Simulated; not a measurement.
**PrCd: which magnetic order is lowest**

A self-consistent run ends on one state, which hangs on the start. Several orders of PrCd are therefore started and their energies compared.

Main program and level: unnamed code; PBEsol with U = 3.6 eV on Pr f; plane-wave spin-polarised DFT, collinear, default PAW files, self-consistent single point.

In doubt: a part-filled 4f shell, where there is one, can sit in one of many states, so energies may not be the lowest and differences between runs may mislead.

### Step 1. The structure

The structure is cubic, space group Pm-3m (No. 221). The conventional cell has a = 3.820 Å, b = 3.820 Å, c = 3.820 Å, α = 90.00°, β = 90.00°, γ = 90.00°. Nearest to Pr lie 8 Cd at 3.31 Å. Cd has 8 Pr at 3.31 Å nearest. Farther neighbours are not listed.

### Step 2. Start 1: ferro +

The first start has every moment pointing the same way.

input.yaml reads:

```yaml
crystal:
  lattice:
    - [3.82, 0.0, 0.0]
    - [0.0, 3.82, 0.0]
    - [0.0, 0.0, 3.82]
  atoms:
    - { symbol: Pr, position: [0.5, 0.5, 0.5], spin: 2.0 }
    - { symbol: Cd, position: [0.0, 0.0, 0.0] }
magnetization:
  spin_polarized: true
kpoints:
  mp_grid: { grid: [10, 10, 10] }
hamiltonian:
  xc: pbesol
  hubbard: { sites: [{ species: Pr, l: f, u_eff: 3.6 }] }
scf:
  occupations: { method: fermi_dirac, width: 0.05 }
  lower_state_search: "off"
checkpoint:
  write: ground.run
  compress: false
  write_wavefunctions: false
  write_every: 100000
```

Launch:

```sh
$ dft run input.yaml --threads 2 --pin off --max-ram 5120MiB --backend cpu --events-out ev --progress --plain --runs-dir out
```

Numbers of over 12 decimals in the logs are rounded to 6 here.

Output:

```text
Pr: projections on atomic orbitals take those of the free atom [Kr 4d10] 4f3 5s2 5p6 5d0 6s2, of charge +0.00 (hamiltonian.pseudopotentials.projection_atoms); the dataset's partial waves leave at most 1.4e-3 of an orbital's norm unspanned inside its sphere
Cd: projections on atomic orbitals take those of the free atom [Ar 3d10] 4s2 4p6 4d10 5s2, of charge +0.00 (hamiltonian.pseudopotentials.projection_atoms); the dataset's partial waves leave at most 1.3e-5 of an orbital's norm unspanned inside its sphere
band count auto-derived: 26, from the close of a first SCF at 22 (N_el = 33.0; filled up to band 17; 22 by the electrons, moments and atoms)
Engine: dft, aarch64-unknown-linux-gnu
Pseudopotentials: kind: paw
Pseudopotential: Pr, paw, valence charge 13, recommended cutoff 420 eV (normal), Pr.paw
Pseudopotential: Cd, paw, valence charge 20, recommended cutoff 420 eV (normal), Cd.paw
Functional definition: PBEsol
  exchange = pbesol_x
  correlation = pbesol_c
Crystal: 2 atoms, lattice volume = 55.743 Å³
Basis set: ecut = 420 eV, 1045 PW (Γ)
Bands: 22, of which v1, the nominal top of the filled ones, is band 17 counted from 1 (16 counted from 0)
Symmetry: 48 space group operations
Space group: Pm-3m (ITA 221), of the structure as read, at distance tolerance 3.8e-5 Å
Magnetic group: BNS 221.92 (UNI 1594), of the structure as read, at distance tolerance 3.8e-5 Å
k-points: 56 of 1000
Non-local potential: Pr, projectors of the file, l = 0: 3, l = 1: 2, l = 2: 2, l = 3: 3
Non-local potential: Cd, projectors of the file, l = 0: 3, l = 1: 2, l = 2: 2, l = 3: 1
PAW form: soft (Blöchl's): semilocal exchange-correlation on the pseudo side does not see the compensation charge
PAW frozen core: Pr, regenerated for the run's functional, and the local potential with it (the file was generated under x = pbe(κ = 0.804, μ = 0.219515), c = pbe(β = 0.066725))
PAW frozen core: Cd, regenerated for the run's functional, and the local potential with it (the file was generated under x = pbe(κ = 0.804, μ = 0.219515), c = pbe(β = 0.066725))
PAW one-centre angular grid: Pr, 590 points (default); XC on 64 Gauss nodes
PAW one-centre angular grid: Cd, 590 points (default); XC on 64 Gauss nodes
Initial density: superposition of atomic densities (chi_scale 0.1, normalization cell)
Starting moments: Σ|m| = 2 μB on 1 of 2 sites
Initial wavefunctions: pseudopotential atomic-orbital guess
Functional: x = pbesol(κ = 0.804, μ = 0.123457), c = pbesol(β = 0.046)
SCF iter   1: F=—  HF=-15022.886428 eV  |F-HF|=—  |Δ(HF+E_count)|=         —  Δρ=8.63e-2 (↑8.18e-2 ↓8.63e-2)  dr2=1.17e0  dr2_m=3.43e0  M=2.753 μB ∫|m|=2.755 μB  β_m=1.00  ethr=3.10e-3  ⟨swp⟩=4.0  Hψ=8711  notcnv=0
preconditioner: auto → Kerker (q_TF=auto, 2.500 Å⁻¹)  [metal: Δε(μ)=0.001 eV  Ē_g=9.325 eV  σ=0.050 eV  W_gap=0.00  n_scr=18 (ndim 8)  ℏωp=23.9 eV  f_vac=0.000  D(μ)=18.61/eV (n_scr^D=460)]
spin=Collinear: Kerker preconditioning applied to the charge; magnetization (m = ρ↑ − ρ↓) channel mixes plain (no charge-response kernel on spin).
SCF iter   2: F=—  HF=-15022.090602 eV  |F-HF|=—  |Δ(HF+E_count)|=   7.96e-1  Δρ=1.98e-2 (↑1.98e-2 ↓1.19e-2)  dr2=6.03e-1  dr2_m=5.22e-2  M=2.854 μB ∫|m|=2.856 μB  β_m=1.00  ethr=3.10e-3  ⟨swp⟩=2.1  Hψ=4604  notcnv=0  defer=35
SCF iter   3: F=—  HF=-15022.716496 eV  |F-HF|=—  |Δ(HF+E_count)|=   6.26e-1  Δρ=2.47e-2 (↑2.47e-2 ↓5.31e-3)  dr2=2.89e-1  dr2_m=7.47e-2  M=2.716 μB ∫|m|=2.716 μB  β_m=0.30  ethr=1.83e-3  ⟨swp⟩=3.0  Hψ=6100  notcnv=0  defer=49
SCF iter   4: F=—  HF=-15023.453173 eV  |F-HF|=—  |Δ(HF+E_count)|=   7.37e-1  Δρ=5.40e-2 (↑5.40e-2 ↓5.03e-3)  dr2=1.60e0  dr2_m=3.78e-1  M=3.082 μB ∫|m|=3.084 μB  β_m=1.00  ethr=8.77e-4  ⟨swp⟩=2.4  Hψ=4576  notcnv=0  defer=56
SCF iter   5: F=—  HF=-15023.951013 eV  |F-HF|=—  |Δ(HF+E_count)|=   4.98e-1  Δρ=3.05e-2 (↑3.05e-2 ↓5.80e-3)  dr2=4.06e-1  dr2_m=1.50e-1  M=2.687 μB ∫|m|=2.688 μB  β_m=0.30  ethr=8.77e-4  ⟨swp⟩=4.2  Hψ=7597  notcnv=0  defer=75
SCF iter   6: F=—  HF=-15024.177229 eV  |F-HF|=—  |Δ(HF+E_count)|=   2.26e-1  Δρ=3.48e-2 (↑3.48e-2 ↓3.20e-3)  dr2=6.86e-1  dr2_m=1.58e-1  M=2.954 μB ∫|m|=2.956 μB  β_m=1.00  ethr=8.77e-4  ⟨swp⟩=2.9  Hψ=3734  notcnv=0  defer=74
SCF iter   7: F=—  HF=-15024.505809 eV  |F-HF|=—  |Δ(HF+E_count)|=   3.29e-1  Δρ=5.67e-2 (↑5.67e-2 ↓6.16e-3)  dr2=2.06e0  dr2_m=3.68e-1  M=3.129 μB ∫|m|=3.130 μB  β_m=1.00  ethr=8.77e-4  ⟨swp⟩=2.5  Hψ=3218  notcnv=0  defer=74
SCF iter   8: F=—  HF=-15024.893875 eV  |F-HF|=—  |Δ(HF+E_count)|=   3.88e-1  Δρ=6.55e-2 (↑6.55e-2 ↓1.06e-2)  dr2=2.92e0  dr2_m=4.64e-1  M=3.200 μB ∫|m|=3.200 μB  β_m=1.00  ethr=8.77e-4  ⟨swp⟩=2.2  Hψ=3158  notcnv=0  defer=69
SCF iter   9: F=—  HF=-15024.981539 eV  |F-HF|=—  |Δ(HF+E_count)|=   8.77e-2  Δρ=6.34e-2 (↑6.34e-2 ↓1.17e-2)  dr2=2.78e0  dr2_m=4.36e-1  M=3.195 μB ∫|m|=3.195 μB  β_m=1.00  ethr=8.77e-4  ⟨swp⟩=2.5  Hψ=3161  notcnv=0  defer=68
SCF iter  10: F=—  HF=-15025.350937 eV  |F-HF|=—  |Δ(HF+E_count)|=   3.69e-1  Δρ=7.37e-2 (↑7.37e-2 ↓1.35e-2)  dr2=3.75e0  dr2_m=5.80e-1  M=3.205 μB ∫|m|=3.205 μB  β_m=1.00  ethr=8.77e-4  ⟨swp⟩=3.3  Hψ=4691  notcnv=0  defer=67
[...]
spin-set hold released at iteration 20 (site moments' squared step at or under half its running peak, from the soft ceiling on): the magnetisation degrees of freedom join the quasi-Newton model from the next iteration; the mixer history was flushed
[...]
SCF iter  23: F=—  HF=-15024.541372 eV  |F-HF|=—  |Δ(HF+E_count)|=   1.11e-3  Δρ=1.34e-3 (↑1.05e-3 ↓1.34e-3)  dr2=5.39e-4  dr2_m=6.38e-4  M=2.798 μB ∫|m|=2.800 μB  β_m=0.32  ethr=2.67e-6  ⟨swp⟩=1.3  Hψ=2721  notcnv=0  defer=80
SCF iter  24: F=—  HF=-15024.543998 eV  |F-HF|=—  |Δ(HF+E_count)|=   2.63e-3  Δρ=6.80e-4 (↑6.80e-4 ↓4.81e-4)  dr2=4.57e-5  dr2_m=1.64e-4  M=2.796 μB ∫|m|=2.798 μB  β_m=0.74  ethr=1.63e-6  ⟨swp⟩=2.4  Hψ=4378  notcnv=0  defer=80
SCF iter  25: F=—  HF=-15024.544634 eV  |F-HF|=—  |Δ(HF+E_count)|=   6.36e-4  Δρ=1.78e-3 (↑1.78e-3 ↓5.94e-5)  dr2=1.88e-3  dr2_m=3.88e-4  M=2.793 μB ∫|m|=2.794 μB  β_m=0.74  ethr=1.39e-7  ⟨swp⟩=2.1  Hψ=4284  notcnv=0  defer=79
SCF iter  26: F=—  HF=-15024.544525 eV  |F-HF|=—  |Δ(HF+E_count)|=   1.09e-4  Δρ=3.18e-4 (↑3.18e-4 ↓3.25e-5)  dr2=4.82e-5  dr2_m=1.41e-5  M=2.801 μB ∫|m|=2.803 μB  β_m=0.87  ethr=1.39e-7  ⟨swp⟩=2.2  Hψ=4263  notcnv=0  defer=79
SCF iter  27: F=—  HF=-15024.544524 eV  |F-HF|=—  |Δ(HF+E_count)|=   7.52e-7  Δρ=1.28e-4 (↑1.28e-4 ↓1.37e-5)  dr2=9.40e-6  dr2_m=2.15e-6  M=2.801 μB ∫|m|=2.803 μB  β_m=0.94  ethr=1.39e-7  ⟨swp⟩=1.4  Hψ=2531  notcnv=0  defer=80
SCF iter  28: F=—  HF=-15024.544524 eV  |F-HF|=—  |Δ(HF+E_count)|=   4.70e-7  Δρ=1.40e-5 (↑1.40e-5 ↓4.47e-6)  dr2=1.15e-7  dr2_m=2.48e-8  M=2.800 μB ∫|m|=2.802 μB  β_m=0.97  ethr=2.85e-8  ⟨swp⟩=1.5  Hψ=2564  notcnv=0  defer=79
SCF iter  29: F=-15024.544524 eV  HF=-15024.544524 eV  |F-HF|=6.47e-9  |Δ(HF+E_count)|=   6.77e-9  Δρ=2.45e-6 (↑2.45e-6 ↓2.36e-6)  dr2=8.42e-9  dr2_m=4.88e-10  M=2.800 μB ∫|m|=2.802 μB  ethr=3.03e-10  ⟨swp⟩=6.0  Hψ=8298  notcnv=0
SCF 1, on 22 bands, converged in 29 iterations: F = -15024.544524 eV; the run's SCF on all bands comes behind
  greatest PAW one-centre occupation: 1.002 electrons in one spin orbital (limit 2), on the Pr atom at site 0 (counted from 0), in its partial waves of l = 0
The result of the SCF on 22 bands, without forces or a stress, told ahead of the SCF on all bands, whose result is the run's:
SCF converged after 29 iterations
Magnetization: 2.8002 μB (17.9001 up, 15.0999 down)
Absolute magnetization: 2.8028 μB (∫|ρ↑−ρ↓|, with the PAW one-centre terms)
Spin contamination: 0.0145 ħ² per cell (⟨S²⟩ above its minimum at these occupations)
Per-site moments (μB) at R_I (Å): [(2.552093, 1.364640), (0.020277, 1.364640)]
Free energy (F): -15024.544524 eV
Harris-Foulkes:  -15024.544524 eV  (|F-HF|=6.47e-9)
Internal energy: -15024.494093 eV  (E = F + TS)
E sigma→0 (E₀):  -15024.519308 eV
Entropy (-TS):   -0.050430 eV (-25.215 meV/atom)
Fermi energy:    12.875190 eV
--- Per-component energies (eV) ---
  E_band       = -430.697533
  E_kinetic    = 841.235390
  E_local      = -4000.645080  (includes V_loc(G=0)·N_el)
  E_nonlocal   = 114.393503
  E_hartree    = 1813.202323
  E_xc         = -393.492074
  E_vxc        = -460.812306  (∫ρ·V_xc dr)
  E_hubbard    = 0.823571  (on-site DFT+U / exact-exchange correction)
  E_vhub       = -3.003706  (the Hubbard potential's part of the band-sum identity)
  E_paw        = -9571.872092  (= ΣΔE_a)
  E_vpaw       = -548.276330  (= ΣTr[D̂ρ^β])
  E_aug_tail   = 0.000011  (compensation charges beyond the density's cutoff)
  E_ewald      = -3828.777092
  E_core_change = 0.637446  (= ΣΔE_core)
  E_smearing   = -0.050430  (= −TS)
  E_closure    = 0.000000  (closes the sum)
  Σ components = -15024.544524   (vs F -15024.544524, Δ=0.00e0)
--- Band table (eV; the first three rows and the last of 112) ---
  k-point 0 ↑: bands = [... 13 lower, 6.6087, 12.6647, 12.6647, 12.6647, 12.7628, 12.7628, 15.7131, 15.9894, ... 1 higher]
  k-point 1 ↑: bands = [... 13 lower, 6.7631, 12.6241, 12.6782, 12.6782, 12.7808, 12.7963, 15.7123, 15.9787, ... 1 higher]
  k-point 2 ↑: bands = [... 13 lower, 7.2016, 12.4496, 12.7186, 12.7186, 12.7723, 12.8301, 15.5568, 15.5568, ... 1 higher]
  k-point 55 ↓: bands = [... 13 lower, 11.1974, 11.1974, 11.1974, 12.3217, 17.3144, 17.3144, 17.3144, 17.4057, ... 1 higher]
Bands: 26, of which v1, the nominal top of the filled ones, is band 17 counted from 1 (16 counted from 0)
Initial density: handed on by an earlier stage of this run
Starting moments: Σ|m| = 2 μB on 1 of 2 sites; this step starts from the density that it was given
iter 1 solved again at ethr=2.84e-8 eV; its pass at ethr=3.10e-3 eV (dr2=9.36e-6 eV) is discarded
SCF iter   1: F=—  HF=-15024.544524 eV  |F-HF|=—  |Δ(HF+E_count)|=         —  Δρ=2.59e-6 (↑2.59e-6 ↓2.37e-6)  dr2=8.45e-9  dr2_m=5.87e-10  M=2.800 μB ∫|m|=2.802 μB  β_m=0.30  ethr=2.84e-8  ⟨swp⟩=3.1  Hψ=19383  notcnv=0
preconditioner: auto → Kerker (q_TF=auto, 2.500 Å⁻¹)  [metal: Δε(μ)=0.004 eV  Ē_g=11.834 eV  σ=0.050 eV  W_gap=0.02  n_scr=18 (ndim 8)  ℏωp=23.9 eV  f_vac=0.000  D(μ)=6.01/eV (n_scr^D=80)]
spin=Collinear: Kerker preconditioning applied to the charge; magnetization (m = ρ↑ − ρ↓) channel mixes plain (no charge-response kernel on spin).
SCF iter   2: F=-15024.544524 eV  HF=-15024.544524 eV  |F-HF|=1.39e-9  |Δ(HF+E_count)|=   3.20e-9  Δρ=1.66e-6 (↑1.66e-6 ↓1.42e-6)  dr2=3.03e-9  dr2_m=3.67e-10  M=2.800 μB ∫|m|=2.802 μB  ethr=2.56e-11  ⟨swp⟩=5.0  Hψ=8971  notcnv=0
SCF 2 converged in 2 iterations: F = -15024.544524 eV  dr2 = 3.03e-9
SCF converged after 31 iterations (29 of them on 22 bands)
Magnetization: 2.8002 μB (17.9001 up, 15.0999 down)
Absolute magnetization: 2.8028 μB (∫|ρ↑−ρ↓|, with the PAW one-centre terms)
Spin contamination: 0.0145 ħ² per cell (⟨S²⟩ above its minimum at these occupations)
Per-site moments (μB) at R_I (Å): [(2.552077, 1.364640), (0.020278, 1.364640)]
Free energy (F): -15024.544524 eV
Harris-Foulkes:  -15024.544524 eV  (|F-HF|=1.39e-9)
Internal energy: -15024.494092 eV  (E = F + TS)
E sigma→0 (E₀):  -15024.519308 eV
Entropy (-TS):   -0.050431 eV (-25.216 meV/atom)
Fermi energy:    12.875206 eV
--- Per-component energies (eV) ---
  E_band       = -430.698461
  E_kinetic    = 841.235240
  E_local      = -4000.645935  (includes V_loc(G=0)·N_el)
  E_nonlocal   = 114.393065
  E_hartree    = 1813.203635
  E_xc         = -393.492067
  E_vxc        = -460.812302  (∫ρ·V_xc dr)
  E_hubbard    = 0.823592  (on-site DFT+U / exact-exchange correction)
  E_vhub       = -3.003692  (the Hubbard potential's part of the band-sum identity)
  E_paw        = -9571.871988  (= ΣΔE_a)
  E_vpaw       = -548.276144  (= ΣTr[D̂ρ^β])
  E_aug_tail   = 0.000011  (compensation charges beyond the density's cutoff)
  E_ewald      = -3828.777092
  E_core_change = 0.637446  (= ΣΔE_core)
  E_smearing   = -0.050431  (= −TS)
  E_closure    = 0.000000  (closes the sum)
  Σ components = -15024.544524   (vs F -15024.544524, Δ=0.00e0)
--- Band table (eV; the first three rows and the last of 112) ---
  k-point 0 ↑: bands = [... 13 lower, 6.6087, 12.6647, 12.6647, 12.6647, 12.7628, 12.7628, 15.7131, 15.9894, ... 5 higher]
  k-point 1 ↑: bands = [... 13 lower, 6.7631, 12.6241, 12.6782, 12.6782, 12.7808, 12.7963, 15.7123, 15.9788, ... 5 higher]
  k-point 2 ↑: bands = [... 13 lower, 7.2016, 12.4496, 12.7186, 12.7186, 12.7723, 12.8301, 15.5569, 15.5569, ... 5 higher]
  k-point 55 ↓: bands = [... 13 lower, 11.1974, 11.1974, 11.1974, 12.3216, 17.3144, 17.3144, 17.3144, 17.4058, ... 5 higher]
Occupation matrices written to <dir>
```

Run time: 14 s. Hardware: 2 threads of Arm Neoverse V2, shared host; peak memory 0.44 GiB; 26 s of CPU time.

Site moment by atom:

```
atom  site moment (μB)
 Pr1              2.55
 Cd2              0.02
```

The run ends ferromagnetic, with moments up to 2.55 μB.

### Step 3. Order 2, typed as antiferro q=(0,1/2,1/2) +−

Wavevectors q are in fractions of the reciprocal vectors of the first cell as typed.

Now an order with opposed moments, at the same cutoff and smearing.

This order needs a doubled cell of 4 atoms.

input.yaml, the sections that differ from step 2:

```yaml
crystal:
  lattice:
    - [3.82, 0.0, 0.0]
    - [0.0, 7.64, 0.0]
    - [0.0, 3.82, 3.82]
  atoms:
    - { symbol: Pr, position: [0.5, 0.0, 0.5], spin: 2.0 }
    - { symbol: Pr, position: [0.5, 0.5, 0.5], spin: -2.0 }
    - { symbol: Cd, position: [0.0, 0.0, 0.0] }
    - { symbol: Cd, position: [0.0, 0.5, 0.0] }
kpoints:
  mp_grid: { grid: [10, 5, 10] }
# magnetization, hamiltonian, scf, checkpoint: as in step 2
```

Output:

```text
[...]
Crystal: 4 atoms, lattice volume = 111.486 Å³
Basis set: ecut = 420 eV, 2137 PW (Γ)
Bands: 42, of which v1, the nominal top of the filled ones, is band 33 counted from 1 (32 counted from 0)
Symmetry: 16 space group operations
[...]
k-points: 72 of 500
[...]
Starting moments: Σ|m| = 4 μB on 2 of 4 sites
Starting magnetic order: antiferromagnet; a translation exchanges its spin sublattices: spin-degenerate at every k-point
[...]
SCF iter   1: F=—  HF=-30045.657438 eV  |F-HF|=—  |Δ(HF+E_count)|=         —  Δρ=8.24e-2 (↑8.24e-2 ↓8.24e-2)  dr2=2.30e0  dr2_m=6.57e0  M=0.000 μB ∫|m|=4.965 μB  β_m=1.00  ethr=3.10e-3  ⟨swp⟩=6.0  Hψ=11023  notcnv=0
[...]
SCF iter  15: F=—  HF=-30050.238567 eV  |F-HF|=—  |Δ(HF+E_count)|=   1.99e-3  Δρ=8.98e-4 (↑8.98e-4 ↓8.98e-4)  dr2=5.32e-4  dr2_m=6.87e-4  M=0.000 μB ∫|m|=4.695 μB  β_m=0.30  ethr=3.81e-7  ⟨swp⟩=2.0  Hψ=4729  notcnv=0
[...]
spin-set hold released at iteration 15 (site moments contracting): the magnetisation degrees of freedom join the quasi-Newton model from the next iteration; the mixer history was flushed
SCF iter  16: F=—  HF=-30050.239591 eV  |F-HF|=—  |Δ(HF+E_count)|=   1.02e-3  Δρ=6.16e-4 (↑6.16e-4 ↓6.16e-4)  dr2=2.00e-4  dr2_m=3.35e-4  M=0.000 μB ∫|m|=4.694 μB  β_m=0.63  ethr=3.81e-7  ⟨swp⟩=2.3  Hψ=5243  notcnv=0
[...]
SCF iter  21: F=-30050.240711 eV  HF=-30050.240711 eV  |F-HF|=5.37e-8  |Δ(HF+E_count)|=   8.40e-8  Δρ=6.96e-6 (↑6.96e-6 ↓6.96e-6)  dr2=8.48e-8  dr2_m=2.75e-8  M=0.000 μB ∫|m|=4.683 μB  ethr=1.52e-10  ⟨swp⟩=4.5  Hψ=11683  notcnv=0
SCF 1, on 42 bands, converged in 21 iterations: F = -30050.240711 eV; the run's SCF on all bands comes behind
[...]
SCF converged after 21 iterations
Magnetization: 0.0000 μB (33.0000 up, 33.0000 down)
Absolute magnetization: 4.6848 μB (∫|ρ↑−ρ↓|, with the PAW one-centre terms)
[...]
Per-site moments (μB) at R_I (Å): [(2.148814, 1.364640), (-2.148814, 1.364640), (3.2546182105199363e-16, 1.364640), (-4.543253539165709e-16, 1.364640)]
Free energy (F): -30050.240711 eV
[...]
Internal energy: -30050.179080 eV  (E = F + TS)
E sigma→0 (E₀):  -30050.209895 eV
Entropy (-TS):   -0.061631 eV (-15.408 meV/atom)
Fermi energy:    13.012323 eV
[...]
--- Band table (eV; the first three rows and the last of 144) ---
  k-point 0 ↑: bands = [... 29 lower, 10.3769, 12.7113, 12.7857, 13.2362, 13.2362, 13.4310, 13.4310, 13.5015, ... 5 higher]
  k-point 1 ↑: bands = [... 29 lower, 10.3809, 12.4784, 12.7419, 12.9676, 13.2338, 13.2364, 13.4703, 13.9373, ... 5 higher]
  k-point 2 ↑: bands = [... 29 lower, 10.3922, 11.6425, 12.6701, 12.9203, 13.2241, 13.2364, 13.5805, 13.9366, ... 5 higher]
  k-point 71 ↓: bands = [... 29 lower, 10.3717, 11.7612, 11.8494, 12.3319, 12.5844, 13.2259, 13.2343, 13.9787, ... 5 higher]
Bands: 50, of which v1, the nominal top of the filled ones, is band 33 counted from 1 (32 counted from 0)
[...]
SCF iter   2: F=-30050.240711 eV  HF=-30050.240711 eV  |F-HF|=7.10e-9  |Δ(HF+E_count)|=   3.03e-9  Δρ=1.82e-6 (↑1.82e-6 ↓1.82e-6)  dr2=5.44e-9  dr2_m=2.27e-9  M=0.000 μB ∫|m|=4.683 μB  ethr=1.29e-10  ⟨swp⟩=5.7  Hψ=11913  notcnv=0
SCF 2 converged in 2 iterations: F = -30050.240711 eV  dr2 = 5.44e-9
SCF converged after 23 iterations (21 of them on 42 bands)
Magnetization: 0.0000 μB (33.0000 up, 33.0000 down)
Absolute magnetization: 4.6849 μB (∫|ρ↑−ρ↓|, with the PAW one-centre terms)
[...]
Per-site moments (μB) at R_I (Å): [(2.148858, 1.364640), (-2.148858, 1.364640), (-2.4375921902239443e-17, 1.364640), (7.314283199893664e-17, 1.364640)]
Free energy (F): -30050.240711 eV
[...]
Internal energy: -30050.179064 eV  (E = F + TS)
E sigma→0 (E₀):  -30050.209887 eV
Entropy (-TS):   -0.061647 eV (-15.412 meV/atom)
Fermi energy:    13.012288 eV
[...]
--- Band table (eV; the first three rows and the last of 144) ---
  k-point 0 ↑: bands = [... 29 lower, 10.3768, 12.7113, 12.7857, 13.2360, 13.2360, 13.4309, 13.4309, 13.5015, ... 13 higher]
  k-point 1 ↑: bands = [... 29 lower, 10.3808, 12.4784, 12.7419, 12.9676, 13.2337, 13.2363, 13.4703, 13.9371, ... 13 higher]
  k-point 2 ↑: bands = [... 29 lower, 10.3921, 11.6424, 12.6701, 12.9203, 13.2240, 13.2362, 13.5805, 13.9365, ... 13 higher]
  k-point 71 ↓: bands = [... 29 lower, 10.3716, 11.7611, 11.8494, 12.3319, 12.5844, 13.2258, 13.2342, 13.9785, ... 13 higher]
Occupation matrices written to <dir>
```

The job ended after 33 s (2 threads; peak memory 0.88 GiB; 65 s of CPU time).

Site moment by atom:

```
atom  site moment (μB)
 Pr1              2.15
 Pr2             -2.15
 Cd3              0.00
 Cd4              0.00
```

The run ends antiferromagnetic, with moments up to 2.15 μB, 288 meV an atom below the first run in free energy.

(Continued in part 2 of 2.)

[Logs and program files are shortened in this print: banners, set-up blocks, solver, clock and traceback lines can be left out without a mark of their own.]

[Logs are printed without paths, hosts, clocks, repeated set-up lines and the standing remarks that a program may print on its own settings, such as how far it seeks lower states.]

[Hosts, paths, dates, database ids (printed as entryN), source tags and the programs' standing remarks are cut or masked in the printed files.]

[Where a cell is said to come from a database of computed structures, the database is the Materials Project.]
